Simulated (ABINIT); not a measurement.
# A GW chain in ABINIT: GaP (P6_3mc), part 3 of 3

Wanted: ground state, empty states, screening and self-energy for GaP (P6_3mc).

ABINIT 10.8.3; LDA and many-body steps on it, plane waves. Known limits of the many-body steps: not at the basis limit; no spin-orbit coupling; coarse k mesh.

So far. Step 3 (Bands along the symmetry lines): The gap is 1.189 eV, as in the run before at this level. Step 4 (Empty states on the mesh, 3×3×2 mesh, 106 bands): On this mesh the gap is 1.189 eV.

### 5. Screening, 3×3×2 mesh, 98 bands, screening to 119.7 eV

The RPA dielectric matrix is built and inverted for each q.

This step: RPA screening on LDA, plane waves, norm-conserving pseudopotentials.

The input, run.abi:

```
acell 3*1.0 Angstrom
rprim 
  3.841718884622 -0.000000000005 0.000000000000
  -1.920859442307 3.327026148284 0.000000000000
  0.000000000000 0.000000000000 6.332932730000
ntypat 2
znucl 31 15
natom 4
typat 1 1 2 2
xred 
  0.666666666667 0.333333333333 0.500054490000
  0.333333333333 0.666666666667 0.000054490000
  0.666666666667 0.333333333333 0.873945510000
  0.333333333333 0.666666666667 0.373945510000
pp_dirpath "pseudos"
pseudos "Ga.upf, P.upf"
ecut 45
ngkpt 3 3 2
nshiftk 1
shiftk 0 0 0
kptopt 1
chksymbreak 0
istwfk *1
occopt 1
irdwfk 1
optdriver 3
nband 98
ecuteps 4.4
inclvkb 2
awtr 1
symchi 1
indata_prefix "in"
outdata_prefix "out"
tmpdata_prefix "tmp"
```

Command:

```bash
$ OMP_NUM_THREADS=1 mpirun -n 4 abinit run.abi > log
```

Numbers of over 12 decimals in the logs are rounded to 6 here.

The log of the run:

```text
.Version 10.8.3 of ABINIT. v10.8.2 released Aug 2026.

 Symmetries : space group P6_3 m c (#186); Bravais hP (primitive hexag.)
[... echo of the input left out ...]
== DATASET  1 ==================================================================
-   mpi_nproc: 4, omp_nthreads: 1 (-1 if OMP is not activated)

--- !DatasetInfo
iteration_state: {dtset: 1, }
dimensions: {natom: 4, nkpt: 6, mband: 98, nsppol: 1, nspinor: 1, nspden: 1, mpw: 7893, }
cutoff_energies: {ecut:  45.0, pawecutdg:  -1.0, }
electrons: {nelect:   5.20000000E+01, charge:   0.00000000E+00, occopt:   1.00000000E+00, tsmear:   1.00000000E-02, }

 SCREENING: Calculation of the susceptibility and dielectric matrices

 Based on a program developped by R.W. Godby, V. Olevano, G. Onida, and L. Reining.
 Incorporated in ABINIT by V. Olevano, G.-M. Rignanese, and M. Torrent.
.Using double precision arithmetic ; gwpc =  8

[... cell and pseudopotentials left out ...]
--------------------------------------------------------------------------------

 ==== K-mesh for the wavefunctions ====
 Number of points in the irreducible wedge :     6
[... list of points left out ...]
 Together with 12 symmetry operations and time-reversal symmetry
 yields    18 points in the full Brillouin Zone.

 ==== Q-mesh for the screening function ====
 Number of points in the irreducible wedge :     6
[... list of points left out ...]
 Together with 12 symmetry operations and time-reversal symmetry
 yields    18 points in the full Brillouin Zone.

 setmesh: FFT mesh size selected  =    25x   25x   48
          total number of points  =        30000

 vcoul_init : cutoff-mode = AUXILIARY_FUNCTION
 q-points for optical limit:   1
     1)      0.000010    0.000020    0.000030

- screening: taking advantage of time-reversal symmetry
- Maximum band index for partially occupied states nbvw = 26
- Remaining bands to be divided among processors   nbcw = 72
- Number of bands treated by each node ~18

 Number of electrons calculated from density =   52.0000; Expected =   52.0000
 average of density, n =  0.095196
 r_s =    1.3586
 omega_plasma =   29.7622 [eV]

 calculating chi0 at frequencies [eV] :
  1    0.000000E+00    0.000000E+00
  2    0.000000E+00    2.976224E+01

--------------------------------------------------------------------------------
  q-point number  1        q = ( 0.000000, 0.000000, 0.000000) [r.l.u.]
--------------------------------------------------------------------------------
[... chi0 elements left out ...]
 For q-point:  0.000010 0.000020 0.000030
  dielectric constant =  21.5851
  dielectric constant without local fields =  23.6103

  Average fulfillment of the sum rule on Im[epsilon] for q-point    1 :     31.82  [%]
[... wings left out ...]
  q-point number  2        q = ( 0.333333, 0.000000, 0.000000) [r.l.u.]
--------------------------------------------------------------------------------
[... chi0 elements left out ...]
  Average fulfillment of the sum rule on Im[epsilon] for q-point    2 :     34.14  [%]

 [... 4 further q-points ...]
```

It took 35 s on 4 MPI ranks of Intel Xeon Platinum 8488C (Sapphire Rapids), shared host; peak memory 1 GiB.

Numbers from this step:

| Quantity | Value |
| --- | --- |
| ε∞ with local fields, on this mesh, along the program's q direction | 21.59 |
| the same without local fields | 23.61 |
| plasma frequency | 29.76 eV |
| plane waves in the screening matrix | 245 |

Local fields lower ε∞ by 9 %. On a Γ-centred mesh this coarse the value itself is usually too large, while a short band sum pulls it down.

### 6. Self-energy, 3×3×2 mesh, 98 bands, screening to 119.7 eV

The self-energy is evaluated for the states that the input lists, and the levels follow from it, in one-shot runs by the linearised quasiparticle equation.

This step: G0W0 on LDA, plane waves, norm-conserving pseudopotentials.

Edit run.abi of step 5 so:

```diff
@@ -25,8 +25,15 @@
 irdwfk 1
-optdriver 3
+optdriver 4
 nband 98
+gwcalctyp 0
+ecutsigx 45
+symsigma 1
+nkptgw 1
+kptgw 
+  0.0000000000 0.0000000000 0.0000000000
+bdgw 
+  25 28
 ecuteps 4.4
-inclvkb 2
-awtr 1
-symchi 1
+irdscr 1
+ppmodel 1
 indata_prefix "in"
```

The log of the run:

```text
.Version 10.8.3 of ABINIT. v10.8.2 released Aug 2026.

 Symmetries : space group P6_3 m c (#186); Bravais hP (primitive hexag.)
[... echo of the input left out ...]
== DATASET  1 ==================================================================
-   mpi_nproc: 4, omp_nthreads: 1 (-1 if OMP is not activated)

--- !DatasetInfo
iteration_state: {dtset: 1, }
dimensions: {natom: 4, nkpt: 6, mband: 98, nsppol: 1, nspinor: 1, nspden: 1, mpw: 7893, }
cutoff_energies: {ecut:  45.0, pawecutdg:  -1.0, }
electrons: {nelect:   5.20000000E+01, charge:   0.00000000E+00, occopt:   1.00000000E+00, tsmear:   1.00000000E-02, }

 SIGMA: Calculation of the GW corrections

 Based on a program developped by R.W. Godby, V. Olevano, G. Onida, and L. Reining.
 Incorporated in ABINIT by V. Olevano, G.-M. Rignanese, and M. Torrent.
.Using double precision arithmetic ; gwpc =  8

[... cell and pseudopotentials left out ...]
--------------------------------------------------------------------------------

 ==== K-mesh for the wavefunctions ====
 Number of points in the irreducible wedge :     6
[... list of points left out ...]
 Together with 12 symmetry operations and time-reversal symmetry
 yields    18 points in the full Brillouin Zone.

 ==== Q-mesh for screening function ====
 Number of points in the irreducible wedge :     6
[... list of points left out ...]
 Together with 12 symmetry operations and time-reversal symmetry
 yields    18 points in the full Brillouin Zone.

 vcoul_init : cutoff-mode = AUXILIARY_FUNCTION
 q-points for optical limit:   1
     1)      0.000010    0.000020    0.000030
 setmesh: FFT mesh size selected  =    45x   45x   80
          total number of points  =       162000

 Number of electrons calculated from density =   52.0000; Expected =   52.0000
 average of density, n =  0.095196
 r_s =    1.3586
 omega_plasma =   29.7622 [eV]

 === KS Band Gaps ===
  >>>> For spin  1
   Minimum direct gap =   1.1884 [eV], located at k-point      :   0.0000  0.0000  0.0000
   Fundamental gap    =   1.1884 [eV], Top of valence bands at :   0.0000  0.0000  0.0000
                                       Bottom of conduction at :   0.0000  0.0000  0.0000
 SIGMA fundamental parameters:
 PLASMON POLE MODEL  1
 number of plane-waves for SigmaX                 7825
 number of plane-waves for SigmaC and W            245
 number of plane-waves for wavefunctions          7825
 number of bands                                    98
 number of independent spin polarizations            1
 number of spinorial components                      1
 number of k-points in IBZ                           6
 number of q-points in IBZ                           6
 number of symmetry operations                      12
 number of k-points in BZ                           18
 number of q-points in BZ                           18
 number of frequencies for dSigma/dE                 9
 frequency step for dSigma/dE [eV]                0.25
 number of omega for Sigma on real axis              0
 max omega for Sigma on real axis  [eV]           0.00
 zcut for avoiding poles [eV]                     0.10

 EPSILON^-1 parameters (SCR file):
 dimension of the eps^-1 matrix on file            245
 dimension of the eps^-1 matrix used               245
 number of plane-waves for wavefunctions          7825
 number of bands                                    98
 number of q-points in IBZ                           6
 number of frequencies                               2
 number of real frequencies                          1
 number of imag frequencies                          1

 matrix elements of self-energy operator (all in [eV])

 Perturbative Calculation

--- !SelfEnergy_ee
iteration_state: {dtset: 1, }
kpoint     : [   0.000,    0.000,    0.000, ]
spin       : 1
KS_gap     :    1.188
QP_gap     :    2.203
Delta_QP_KS:    1.015
data: !SigmaeeData |
     Band     E0 <VxcDFT>   SigX SigC(E0)      Z dSigC/dE  Sig(E)    E-E0       E
       25   5.178 -13.249 -15.208   1.674   0.783  -0.277 -13.472  -0.222   4.956
       26   5.178 -13.249 -15.208   1.674   0.783  -0.277 -13.472  -0.222   4.956
       27   6.366 -12.238  -7.446  -3.799   0.798  -0.253 -11.445   0.793   7.159
       28   6.783 -13.132  -8.164  -3.839   0.792  -0.263 -12.239   0.893   7.676

== END DATASET(S) ==============================================================
================================================================================

 -outvars: echo values of variables after computation  --------
           etotal      0.0000000000E+00
            nband          98
             nkpt           6
          spgroup         186
 [... the other variables as echoed above ...]

 Calculation completed.
```

Wall time 6.6 s (4 MPI ranks); peak memory 0.88 GiB; 25 s of CPU time.

Numbers from this step:

```
G0W0 gap on the points computed              : 2.203 eV
starting gap on the mesh                     : 1.189 eV
k of the valence top                         : 0, 0, 0
k of the conduction bottom                   : 0, 0, 0
Z at the valence top                         : 0.783
Z at the conduction bottom                   : 0.798
least direct G0W0 gap on the computed points : 2.203 eV
```

The gap on the mesh goes from 1.19 eV to 2.20 eV, a correction of +1.01 eV.

Limits: finite bands, cutoff and mesh; no spin-orbit coupling; coarse k mesh. v1 is the top filled band, c1 the lowest empty one. Levels before and after the correction, in eV, zero at the valence-band top of each column:

```csv
,conduction bottom,valence top
Kohn-Sham,1.19,0.00
G0W0,2.20,0.00
```

```
             level  energy (eV)
Kohn-Sham  Γ v2-v1        0.000
Kohn-Sham     Γ c1        1.189
Kohn-Sham     Γ c2        1.605
     G0W0  Γ v2-v1        0.000
     G0W0     Γ c1        2.203
     G0W0     Γ c2        2.720
```

### 7. Where the time went

Times are wall times on 4 MPI ranks of Intel Xeon Platinum 8488C (Sapphire Rapids), shared host, good to a factor of about two.

```
                          step     time  share  memory (GiB)
                  ground state     79 s   24 %          0.48
bands along the symmetry lines  2.3 min   43 %          0.63
      empty states on the mesh     68 s   21 %          0.42
                     screening     35 s   11 %           1.0
                   self-energy    6.6 s    2 %          0.88
```

### 8. What came out

| Property | Result |
| --- | --- |
| LDA gap | 1.19 eV, direct |
| G0W0 gap on the mesh | 2.20 eV |
| GW settings | 3×3×2 mesh, 98 bands, screening to 119.7 eV, Godby-Needs plasmon pole |
| known limits | not at the basis limit; no spin-orbit coupling; coarse k mesh |

G0W0 moves the gap on the mesh from 1.19 eV to 2.20 eV (+1.01 eV), with Z of 0.78 and 0.80 at the edges. Local fields lower the RPA ε∞ on this mesh from 23.61 to 21.59; a Γ-centred mesh this coarse tends to raise both, most where the direct gap is narrow, while a short band sum lowers them. Only 1 of the mesh's irreducible points was corrected, so a valley elsewhere could overtake. The dearest step here is «bands along the symmetry lines». Bands and cutoff are finite, so the gap is not at the basis limit. The miss can reach some tenths of an eV and take either sign; the mesh is an error of its own. In the G0W0 run levels were corrected at 1 k point alone, so a gap called «on the mesh» is the least over those, and an edge elsewhere would be missed. The 3×3×2 mesh is coarse for this cell, which bears on the long-range parts of exchange and screening. The many-body steps are scalar-relativistic: spin-orbit coupling is not in them.

[Paths, hosts, dates, memory and timing lines, banners, echoed tables and standing remarks are left out of the program output.]

[Logs are printed without paths, hosts, clocks, repeated set-up lines and the standing remarks that a program may print on its own settings, such as how far it seeks lower states.]

[Runs of the session that timed out or met a known fault of the program may be left out.]

[Hosts, paths, dates, database ids (printed as entryN), source tags and the programs' standing remarks are cut or masked in the printed files.]

[G0W0 gaps are taken among the corrected bands and points alone; a level outside them can change the order at an edge.]

[Where the unnamed code stands beside ABINIT at settings called matched, ABINIT's density can come from a denser mesh and the files from another edition; pairs whose starting gaps differed by over 0.03 eV were left out, so agreement reads better than it is.]
